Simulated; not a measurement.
# TlGaSe2 (I4/mcm): converging the G0W0 gap

Aim: see how the G0W0 gap of TlGaSe2 (I4/mcm) on PBE moves with empty bands and screening cutoff, and what each rung costs.

Calculated with an electronic-structure code; G0W0 on PBE, plane waves, PAW.

**1. The starting structure**

Symmetry: I4/mcm, No. 140, tetragonal system. Conventional cell: a = 8.053 Å, b = 8.053 Å, c = 6.417 Å, α = 90.00°, β = 90.00°, γ = 90.00°. Tl has 2 Tl at 3.21 Å and 8 Se at 3.44 Å nearest. Nearest to Ga lie 4 Se at 2.40 Å. Se has 2 Ga at 2.40 Å and 4 Tl at 3.44 Å nearest. Farther neighbours and most contacts between anions are not listed.

Coordinates:

```cif
data_structure
_symmetry_space_group_name_H-M 'I4/mcm'
_symmetry_Int_Tables_number 140
_cell_length_a 8.0530
_cell_length_b 8.0530
_cell_length_c 6.4170
_cell_angle_alpha 90.000
_cell_angle_beta 90.000
_cell_angle_gamma 90.000
_cell_volume 416.15
loop_
_atom_site_label
_atom_site_type_symbol
_atom_site_symmetry_multiplicity
_atom_site_Wyckoff_symbol
_atom_site_fract_x
_atom_site_fract_y
_atom_site_fract_z
_atom_site_occupancy
Tl1 Tl 4 a 0.00000 0.00000 0.75000 1
Ga1 Ga 4 b 0.00000 0.50000 0.75000 1
Se1 Se 8 h 0.15700 0.65700 0.50000 1
```

The cell and positions come from the Crystallography Open Database and are kept as given unless a step says otherwise. Spin-orbit coupling is left out unless a step names it. The default PAW set here is soft_2. Its files were made with PBE.

**2. 338 empty bands, screening to 80 eV**

Now the one-shot GW correction: screening in the RPA, then the self-energy of the levels asked for.

input.yaml reads:

```yaml
crystal:
  lattice:
    - [-4.0265, 4.0265, 3.2085]
    - [4.0265, -4.0265, 3.2085]
    - [4.0265, 4.0265, -3.2085]
  atoms:
    - { symbol: Tl, position: [0.25, 0.25, 0.0] }
    - { symbol: Tl, position: [0.75, 0.75, 0.0] }
    - { symbol: Ga, position: [0.75, 0.25, 0.5] }
    - { symbol: Ga, position: [0.25, 0.75, 0.5] }
    - { symbol: Se, position: [0.657, 0.157, 0.814] }
    - { symbol: Se, position: [0.157, 0.343, 0.5] }
    - { symbol: Se, position: [0.343, 0.843, 0.186] }
    - { symbol: Se, position: [0.843, 0.657, 0.5] }
kpoints:
  mp_grid: { grid: [4, 4, 4] }
hamiltonian:
  xc: pbe
scf:
  occupations: { method: fixed }
gw:
  n_empty_bands: 338
  ecut_chi: 80.0
  qp_bands: [v2, c2]
  qp_kpoints: band_edges
  screening: { model: contour_deformation }
```

Run with:

```sh
$ dft run input.yaml --threads 3 --pin off --max-ram 64512MiB --backend cuda --events-out ev --progress --plain --runs-dir out --devices 1 --max-vram 24GiB  # rebuilt from the run's record
```

Numbers of over 12 decimals in the logs are rounded to 6 here.

The log of the run:

```text
GPUs: using 1 of 1 available (devices: 1).
Engine: dft, x86_64-unknown-linux-gnu
Pseudopotentials: kind: paw
Pseudopotential: Tl, paw, valence charge 13, recommended cutoff 420 eV (normal), Tl.paw
Pseudopotential: Ga, paw, valence charge 13, recommended cutoff 420 eV (normal), Ga.paw
Pseudopotential: Se, paw, valence charge 16, recommended cutoff 420 eV (normal), Se.paw
Functional definition: PBE
  parameter kappa = 0.804
  parameter beta = 0.066725
  exchange = pbe_x(kappa = kappa, mu = beta*pi^2/3)
  correlation = pbe_c(beta = beta)
device memory: the entry about to start is reckoned to put 4.3 GiB on a device that reports 63.1 GiB free (of which the cap on the GPU budget leaves the run 24.0 GiB)
GPU FFT provider: cuFFT
GPU libraries: cuBLAS 13.8.2, cuFFT 12.4.0, cuSOLVER 12.3.4
Crystal: 8 atoms, lattice volume = 208.074 Å³
Basis set: ecut = 420 eV, 4047 PW (Γ)
Bands: 70, of which v1, the nominal top of the filled ones, is band 58 counted from 1 (57 counted from 0)
Symmetry: 16 space group operations
Space group: I4/mcm (ITA 140), of the structure as read, at distance tolerance 5.9e-5 Å
k-points: 13 of 64
Non-local potential: Tl, projectors of the file, l = 0: 2, l = 1: 2, l = 2: 2, l = 3: 1
Non-local potential: Ga, projectors of the file, l = 0: 2, l = 1: 2, l = 2: 3, l = 3: 1
Non-local potential: Se, projectors of the file, l = 0: 2, l = 1: 2, l = 2: 3, l = 3: 1
PAW form: soft (Blöchl's): semilocal exchange-correlation on the pseudo side does not see the compensation charge
PAW one-centre angular grid: Tl, 590 points (default); XC on 64 Gauss nodes
PAW one-centre angular grid: Ga, 590 points (default); XC on 64 Gauss nodes
PAW one-centre angular grid: Se, 590 points (default); XC on 64 Gauss nodes
Initial density: superposition of atomic densities (neutral atoms: chi_scale 0, normalization atom), corrected by the library's trained network
Initial wavefunctions: pseudopotential atomic-orbital guess
GPU buffer pool allocated for 91125 grid points (all kernels)
GPU transforms: local potential and band sums: pruned to the plane-wave sphere, on 45×45×45
Functional: x = pbe(κ = 0.804, μ = 0.219515), c = pbe(β = 0.066725)
SCF iter   1: F=—  HF=-52335.017903 eV  |F-HF|=—  |Δ(HF+E_count)|=         —  Δρ=7.53e-4  dr2=7.79e-4  ethr=1.77e-3  ⟨swp⟩=5.0  Hψ=3054  notcnv=0  defer=125
preconditioner: auto → Resta (q_TF=auto, 2.475 Å⁻¹)  ε∞=3.8  [insulator: Δε(μ)=0.475 eV  Ē_g=13.418 eV  n_scr=54 (ndim 8)  ℏωp=22.4 eV  f_vac=0.020  ε∞_Penn≈3.8]
SCF iter   2: F=—  HF=-52335.017892 eV  |F-HF|=—  |Δ(HF+E_count)|=   1.06e-5  Δρ=4.40e-4  dr2=2.50e-4  ethr=6.72e-7  ⟨swp⟩=2.0  Hψ=1834  notcnv=0  defer=129
SCF iter   3: F=—  HF=-52335.018242 eV  |F-HF|=—  |Δ(HF+E_count)|=   3.49e-4  Δρ=1.90e-4  dr2=6.01e-5  ethr=2.16e-7  ⟨swp⟩=2.0  Hψ=1596  notcnv=0  defer=126
SCF iter   4: F=—  HF=-52335.018326 eV  |F-HF|=—  |Δ(HF+E_count)|=   8.46e-5  Δρ=3.76e-5  dr2=3.25e-6  ethr=5.18e-8  ⟨swp⟩=2.0  Hψ=1200  notcnv=0  defer=82
SCF iter   5: F=—  HF=-52335.018325 eV  |F-HF|=—  |Δ(HF+E_count)|=   8.34e-7  Δρ=2.02e-5  dr2=5.80e-7  ethr=2.80e-9  ⟨swp⟩=2.0  Hψ=1590  notcnv=0  defer=82
SCF iter   6: F=—  HF=-52335.018325 eV  |F-HF|=—  |Δ(HF+E_count)|=   1.55e-7  Δρ=7.56e-6  dr2=1.03e-7  ethr=5.00e-10  ⟨swp⟩=2.0  Hψ=1590  notcnv=0  defer=82
SCF iter   7: F=-52335.018325 eV  HF=-52335.018325 eV  |F-HF|=2.63e-8  |Δ(HF+E_count)|=   7.35e-8  Δρ=2.99e-6  dr2=1.86e-8  ethr=8.62e-11  ⟨swp⟩=9.2  Hψ=3643  notcnv=0
SCF 1 converged in 7 iterations: F = -52335.018325 eV  dr2 = 1.86e-8
  greatest PAW one-centre occupation: 1.000 electrons in one spin orbital (limit 2), on the Se atom at site 6 (counted from 0), in its partial waves of l = 2
device memory: the entry about to start is reckoned to put 5.4 GiB (of the 5.5 GiB reckoned in all, the device holds 0.1 GiB already) on a device that reports 63.1 GiB free (of which the cap on the GPU budget leaves the run 23.9 GiB)
NSCF: frozen V_eff on 13 k-points
the band table was solved once the SCF had ended and its energy, with any forces and stress, was formed, with the checks that follow a solve (3600 applications of the Hamiltonian). They found nothing against the state; the energy, forces and stress were not computed again (output.eigenvalues in the input reference)
device memory: the entry about to start is reckoned to put 5.0 GiB on a device that reports 63.2 GiB free (of which the cap on the GPU budget leaves the run 24.0 GiB)
NSCF: frozen V_eff on 13 k-points
G₀W₀ screening: q 1/13
[... further progress lines ...]
device memory: the entry about to start is reckoned to put 1.3 GiB on a device that reports 66.4 GiB free (of which the cap on the GPU budget leaves the run 24.0 GiB)
NSCF: frozen V_eff on 1 k-points
SCF converged after 7 iterations
Free energy (F): -52335.018325 eV
Harris-Foulkes:  -52335.018325 eV  (|F-HF|=2.63e-8)
Internal energy: -52335.018325 eV  (E = F + TS)
E sigma→0 (E₀):  -52335.018325 eV
Fermi energy:    7.606381 eV
--- Per-component energies (eV) ---
  E_band       = -1683.500343
  E_kinetic    = 1372.747929
  E_local      = -16522.720458  (includes V_loc(G=0)·N_el)
  E_nonlocal   = -895.655565
  E_hartree    = 7823.886459
  E_xc         = -1018.569433
  E_vxc        = -795.142136  (∫ρ·V_xc dr)
  E_paw        = -31950.147294  (= ΣΔE_a)
  E_vpaw       = -490.516402  (= ΣTr[D̂ρ^β])
  E_aug_tail   = -0.002532  (compensation charges beyond the density's cutoff)
  E_ewald      = -11144.557432
  E_smearing   = -0.000000  (= −TS)
  E_closure    = -0.000000  (closes the sum)
  Σ components = -52335.018325   (vs F -52335.018325, Δ=0.00e0)
--- Band table (eV; the first three rows and the last of 13) ---
  k-point 0: bands = [... 54 lower, 6.5354, 6.5537, 6.7501, 6.7501, 10.3109, 10.5690, 10.9935, 10.9935, ... 8 higher]
  k-point 1: bands = [... 54 lower, 6.0582, 6.4011, 6.8997, 7.0688, 9.6162, 9.7544, 10.3957, 11.6809, ... 8 higher]
  k-point 2: bands = [... 54 lower, 6.0133, 6.7306, 6.7912, 6.9707, 8.7999, 9.6113, 9.7044, 10.8259, ... 8 higher]
  k-point 12: bands = [... 54 lower, 6.0076, 6.0076, 6.9973, 7.6064, 8.0701, 10.4869, 10.9602, 10.9602, ... 8 higher]
--- G₀W₀: contour deformation, 8 samples at zero and on the imaginary axis and 2 off it, 64 q-points, 338 empty bands' worth ---
  eigenvalues of the whole cell's RPA ε∞ on this k-mesh (on a slab, of 1 + 4πα/V) = 8.7436, 8.7436, 9.2900; static W/v taken at q = 0 is 0.111975
  bands read: the sum over 396 bands ends inside a degenerate multiplet in 1 slot, whose members it reads at an even weight; the widest, k=0: bands 396 to 397 (counted from 1) at 1/2 each
  gw.qp_kpoints: band_edges: 9 of 13 stored k-points solved, in 1 pass; an edge of the gap read off the rows below is read off those points alone
    valence top: of the k-points left out ik 10 came nearest to being solved in a further pass, in band 58 (counted from 1, as in the quasiparticle table): it holds the edge there only if its correction is more favourable than any solved in that band by at least 0.503 eV; those differ by 0.065 eV
    conduction bottom: of the k-points left out ik 10 came nearest to being solved in a further pass, in band 59 (counted from 1, as in the quasiparticle table): it holds the edge there only if its correction is more favourable than any solved in that band by at least 1.048 eV; those differ by 0.281 eV
    ik  band        ε_KS         Σx   Σc(E_QP)       V_xc       Z   E_QP_lin       E_QP  E_QP is
     1    57      6.8997   -17.6604     1.9205   -15.2629  0.7533     6.4179     6.4228  root
     1    58      7.0688   -17.8524     2.0367   -15.3562  0.7503     6.6046     6.6093  root
     1    59      9.6162    -9.8273    -3.0166   -13.0592  0.7716     9.8323     9.8314  root
     1    60      9.7544    -8.4733    -3.4317   -12.1823  0.7906    10.0327    10.0316  root
     2    57      6.7912   -16.7260     1.6912   -14.5299  0.7539     6.2805     6.2863  root
     2    58      6.9707   -17.2593     1.8731   -14.9392  0.7535     6.5195     6.5237  root
     2    59      8.7999    -9.1588    -2.8685   -12.1740  0.7850     8.9468     8.9464  root
     2    60      9.6113    -8.4309    -3.3578   -12.0615  0.7932     9.8852     9.8841  root
     4    57      6.7194   -17.3611     2.0685   -14.8158  0.7462     6.2373     6.2427  root
     4    58      7.0250   -17.3754     1.7749   -15.1350  0.7543     6.5548     6.5595  root
     4    59      9.4703    -9.5098    -3.3388   -13.2240  0.7827     9.8478     9.8456  root
     4    60      9.8325    -8.7363    -3.3652   -12.3217  0.7803    10.0536    10.0527  root
     5    57      6.7323   -17.0752     1.8407   -14.7606  0.7497     6.2530     6.2584  root
     5    58      6.7323   -17.0752     1.8407   -14.7606  0.7497     6.2530     6.2584  root
     5    59      9.9267    -8.8254    -3.5449   -12.7204  0.7809    10.2789    10.2768  root
     5    60      9.9267    -8.8254    -3.5449   -12.7204  0.7809    10.2789    10.2768  root
     7    57      6.7480   -17.0884     1.9343   -14.6780  0.7465     6.2665     6.2720  root
     7    58      6.7480   -17.0884     1.9343   -14.6780  0.7465     6.2665     6.2720  root
     7    59      9.7895    -9.0902    -3.5088   -12.9859  0.7816    10.1790    10.1765  root
     7    60      9.7895    -9.0902    -3.5088   -12.9859  0.7816    10.1790    10.1765  root
     8    57      6.7557   -17.3421     2.2592   -14.5954  0.7386     6.2621     6.2682  root
     8    58      7.4021   -17.1306     1.4085   -15.3082  0.7601     6.9851     6.9883  root
     8    59      9.7322    -9.6210    -3.5369   -13.5851  0.7776    10.1625    10.1594  root
     8    60     10.1534    -7.6441    -3.4513   -11.2966  0.7901    10.3553    10.3547  root
[...]
11    57      6.7468   -17.1276     2.1387   -14.5018  0.7419     6.2539     6.2598  root
    11    58      7.1940   -17.1600     1.6414   -15.0627  0.7558     6.7337     6.7381  root
    11    59      8.3902    -8.6386    -2.8708   -11.6616  0.7908     8.5427     8.5423  root
    11    60      9.8602    -9.3507    -3.5486   -13.3231  0.7780    10.2873    10.2841  root
    12    57      6.9973   -17.2651     2.1548   -14.6553  0.7419     6.5372     6.5423  root
    12    58      7.6064   -17.5593     1.4159   -15.7321  0.7615     7.1920     7.1951  root
    12    59      8.0701    -8.4330    -2.8688   -11.4502  0.7941     8.2189     8.2185  root
    12    60     10.4869   -10.6113    -3.7861   -14.9418  0.7649    11.0380    11.0312  root
```

Elapsed: 29 s, on 1 × NVIDIA H100 80GB HBM3 (shared by 3 runs) with 3 threads of AMD EPYC 7R13 (Zen 3), shared host; peak memory 1.9 GiB.

This step gave:

| Property | Result |
| --- | --- |
| bands summed | 396 |
| RPA ε∞ on this mesh (eigenvalues) | 8.744, 8.744, 9.290 |
| plane waves in the screening matrix | 341 |
| q-points in the mesh | 64 |
| G0W0 gap on the mesh | 1.023 eV |
| k of the valence top | -0.5, -0.5, -0.5 |
| k of the conduction bottom | -0.5, -0.5, -0.5 |
| starting gap on the mesh | 0.4638 eV |
| Z at the valence top | 0.7615 |
| Z at the conduction bottom | 0.7941 |
| least direct G0W0 gap on the computed points | 1.023 eV |

The gap on the mesh goes from 0.46 eV to 1.02 eV, a correction of +0.56 eV. Between the two edge states, bare exchange in place of the xc potential would open the gap by 4.84 eV, and correlation takes back 4.28 eV.

**3. 956 empty bands, screening to 160 eV**

Bands and screening cutoff are moved together, since each hides the error of the other.

input.yaml: that of step 2 with these lines changed.

```diff
@@ -21,4 +21,4 @@
 gw:
-  n_empty_bands: 338
-  ecut_chi: 80.0
+  n_empty_bands: 956
+  ecut_chi: 160.0
   qp_bands: [v2, c2]
```

The log of the run:

```text
GPUs: using 1 of 1 available (devices: 1).
[...]
GPU FFT provider: cuFFT
GPU libraries: cuBLAS 13.8.2, cuFFT 12.4.0, cuSOLVER 12.3.4
Crystal: 8 atoms, lattice volume = 208.074 Å³
Basis set: ecut = 420 eV, 4047 PW (Γ)
Bands: 70, of which v1, the nominal top of the filled ones, is band 58 counted from 1 (57 counted from 0)
[... 1 set-up line as in the run before ...]
[...]
k-points: 13 of 64
[...]
GPU buffer pool allocated for 91125 grid points (all kernels)
[...]
SCF iter   1: F=—  HF=-52335.017903 eV  |F-HF|=—  |Δ(HF+E_count)|=         —  Δρ=7.53e-4  dr2=7.79e-4  ethr=1.77e-3  ⟨swp⟩=5.0  Hψ=3054  notcnv=0  defer=125
[...]
SCF iter   7: F=-52335.018325 eV  HF=-52335.018325 eV  |F-HF|=2.63e-8  |Δ(HF+E_count)|=   7.35e-8  Δρ=2.99e-6  dr2=1.86e-8  ethr=8.62e-11  ⟨swp⟩=9.2  Hψ=3643  notcnv=0
SCF 1 converged in 7 iterations: F = -52335.018325 eV  dr2 = 1.86e-8
[...]
NSCF: frozen V_eff on 13 k-points
[...]
G₀W₀ screening: q 1/13
[... further progress lines ...]
[...]
SCF converged after 7 iterations
Free energy (F): -52335.018325 eV
[...]
Internal energy: -52335.018325 eV  (E = F + TS)
E sigma→0 (E₀):  -52335.018325 eV
Fermi energy:    7.606381 eV
[...]
--- Band table (eV; the first three rows and the last of 13) ---
  k-point 0: bands = [... 54 lower, 6.5354, 6.5537, 6.7501, 6.7501, 10.3109, 10.5690, 10.9935, 10.9935, ... 8 higher]
  k-point 1: bands = [... 54 lower, 6.0582, 6.4011, 6.8997, 7.0688, 9.6162, 9.7544, 10.3957, 11.6809, ... 8 higher]
  k-point 2: bands = [... 54 lower, 6.0133, 6.7306, 6.7912, 6.9707, 8.7999, 9.6113, 9.7044, 10.8259, ... 8 higher]
  k-point 12: bands = [... 54 lower, 6.0076, 6.0076, 6.9973, 7.6064, 8.0701, 10.4869, 10.9602, 10.9602, ... 8 higher]
[...]
1    57      6.8997   -17.6604     1.6346   -15.2629  0.7517     6.1234     6.1370  root
     1    58      7.0688   -17.8524     1.7478   -15.3562  0.7486     6.3077     6.3204  root
     1    59      9.6162    -9.8273    -3.2601   -13.0592  0.7706     9.5879     9.5879  root
     1    60      9.7544    -8.4733    -3.6507   -12.1823  0.7902     9.8127     9.8127  root
     2    57      6.7912   -16.7260     1.4307   -14.5299  0.7525     6.0114     6.0258  root
     2    58      6.9707   -17.2593     1.5909   -14.9392  0.7520     6.2299     6.2416  root
     2    59      8.7999    -9.1588    -3.0723   -12.1740  0.7844     8.7429     8.7428  root
     2    60      9.6113    -8.4309    -3.5741   -12.0615  0.7927     9.6679     9.6678  root
[...]
12    57      6.9973   -17.2651     1.8731   -14.6553  0.7404     6.2468     6.2607  root
    12    58      7.6064   -17.5593     1.0871   -15.7321  0.7597     6.8558     6.8663  root
    12    59      8.0701    -8.4330    -3.0568   -11.4502  0.7937     8.0306     8.0305  root
    12    60     10.4869   -10.6113    -4.1052   -14.9418  0.7640    10.7132    10.7122  root
```

Elapsed: 70 s, on 1 × NVIDIA H100 80GB HBM3 (shared by 3 runs) with 3 threads; peak memory 4.5 GiB.

This step gave:

```yaml
bands_summed: 1014
rpa_eps_infinity_on_this_mesh_eigenvalues: 8.738, 8.738, 9.285
plane_waves_in_the_screening_matrix: 987
q_points_in_the_mesh: 64
g0w0_gap_on_the_mesh: 1.164 eV
k_of_the_valence_top: -0.5, -0.5, -0.5
k_of_the_conduction_bottom: -0.5, -0.5, -0.5
starting_gap_on_the_mesh: 0.4638 eV
z_at_the_valence_top: 0.7597
z_at_the_conduction_bottom: 0.7937
least_direct_g0w0_gap_on_the_computed_points: 1.164 eV
```

Against the run with 4×4×4 mesh, 338 empty bands, screening to 80 eV, the gap moves by +0.14 eV.

**4. Changing the frequency model: 4×4×4 mesh, 956 empty bands, screening to 160 eV, plasmon pole**

A plasmon pole stands in for the full frequency dependence of the screening; this run shows what that costs in accuracy.

input.yaml: that of step 3 with these lines changed.

```diff
@@ -25,2 +25,2 @@
   qp_kpoints: band_edges
-  screening: { model: contour_deformation }
+  screening: { model: godby_needs }
```

The log of the run:

```text
GPUs: using 1 of 1 available (devices: 1).
[...]
GPU FFT provider: cuFFT
GPU libraries: cuBLAS 13.8.2, cuFFT 12.4.0, cuSOLVER 12.3.4
Crystal: 8 atoms, lattice volume = 208.074 Å³
Basis set: ecut = 420 eV, 4047 PW (Γ)
Bands: 70, of which v1, the nominal top of the filled ones, is band 58 counted from 1 (57 counted from 0)
[... 1 set-up line as in the run before ...]
[...]
k-points: 13 of 64
[...]
2    60      9.6113    -8.4309    -3.5773   -12.0615  0.8164     9.6646     9.6646  root
[...]
12    57      6.9973   -17.2651     1.8588   -14.6553  0.7804     6.2421     6.2463  root
    12    58      7.6064   -17.5593     1.1163   -15.7321  0.7914     6.8927     6.8954  root
    12    59      8.0701    -8.4330    -3.0740   -11.4502  0.8173     8.0134     8.0134  root
    12    60     10.4869   -10.6113    -4.0358   -14.9418  0.7934    10.7819    10.7816  root
[key lines of the parts left out:]
SCF converged after 7 iterations
Free energy (F): -52335.018325 eV
Fermi energy:    7.606381 eV
```

Wall time 85 s (1 × NVIDIA H100 80GB HBM3 (shared by 3 runs) with 3 threads); peak memory 7.9 GiB.

Numbers from this step:

```yaml
bands_summed: 1014
plasmon_pole_fit_frequency: 27.73 eV
rpa_eps_infinity_on_this_mesh_eigenvalues: 8.738, 8.738, 9.285
plane_waves_in_the_screening_matrix: 987
g0w0_gap_on_the_mesh: 1.118 eV
k_of_the_valence_top: -0.5, -0.5, -0.5
k_of_the_conduction_bottom: -0.5, -0.5, -0.5
starting_gap_on_the_mesh: 0.4638 eV
least_direct_g0w0_gap_on_the_computed_points: 1.118 eV
```

Against the run with 4×4×4 mesh, 956 empty bands, screening to 160 eV, the gap moves by −0.05 eV.

**5. Convergence and cost**

Times are wall times on 1 × NVIDIA H100 80GB HBM3 (shared by 3 runs) with 3 threads of AMD EPYC 7R13 (Zen 3), shared host, good to a factor of about two.

```tsv
mesh	files	frequency	bands summed	cutoff (eV)	start (eV)	G0W0 (eV)	time	host memory (GiB)
4×4×4	default PAW	contour deformation	396	80	0.464	1.023	29 s	1.9
4×4×4	default PAW	contour deformation	1014	160	0.464	1.164	70 s	4.5
4×4×4	default PAW	plasmon pole	1014	160	0.464	1.118	85 s	7.9
```

How the two edges are built up, in eV (the quasiparticle level is the starting level plus Σx plus Σc less Vxc):

```tsv
run	edge	start	Σx	Σc	Vxc	Z	QP
396 bands	valence top	7.61	-17.56	1.42	-15.73	0.76	7.20
396 bands	conduction bottom	8.07	-8.43	-2.87	-11.45	0.79	8.22
1014 bands	valence top	7.61	-17.56	1.09	-15.73	0.76	6.87
1014 bands	conduction bottom	8.07	-8.43	-3.06	-11.45	0.79	8.03
```

**6. Summary of results**

```yaml
396_bands_80_ev: 1.023 eV
1014_bands_160_ev: 1.164 eV
estimated_limit_in_bands_and_cutoff: 1.25 eV
mesh_and_start: 4×4×4, PBE
```

**Reading.** A line in one over the bands through the two rungs gives 1.25 eV, +0.09 eV from the top rung; with two points alone it is an unchecked estimate. The rungs stand 0.23 eV (396 bands) and 0.09 eV (1014 bands) from it. From 396 to 1014 bands the gap moves by +0.14 eV while the time grows 2.5-fold. Σc changes by −0.33 eV at the valence top and −0.19 eV at the conduction bottom, so the levels themselves move more than the gap between them. The plasmon-pole model gives −0.05 eV against contour deformation, 7 % of the correction, and saved no time in this program. Where an edge is built on 6p states of lead, bismuth or thallium, scalar-relativistic gaps usually stand too wide, by a few tenths to over one eV. The many-body steps are scalar-relativistic: spin-orbit coupling is not in them.

[Paths, hosts, dates, memory and timing lines, banners, echoed tables and standing remarks are left out of the program output.]

[Logs are printed without paths, hosts, clocks, repeated set-up lines and the standing remarks that a program may print on its own settings, such as how far it seeks lower states.]

[Runs of the session that timed out or met a known fault of the program may be left out.]

[Cells called generated may have been cut or substituted from an entry of the Crystallography Open Database or the Materials Project.]

[Hosts, paths, dates, database ids (printed as entryN), source tags and the programs' standing remarks are cut or masked in the printed files.]
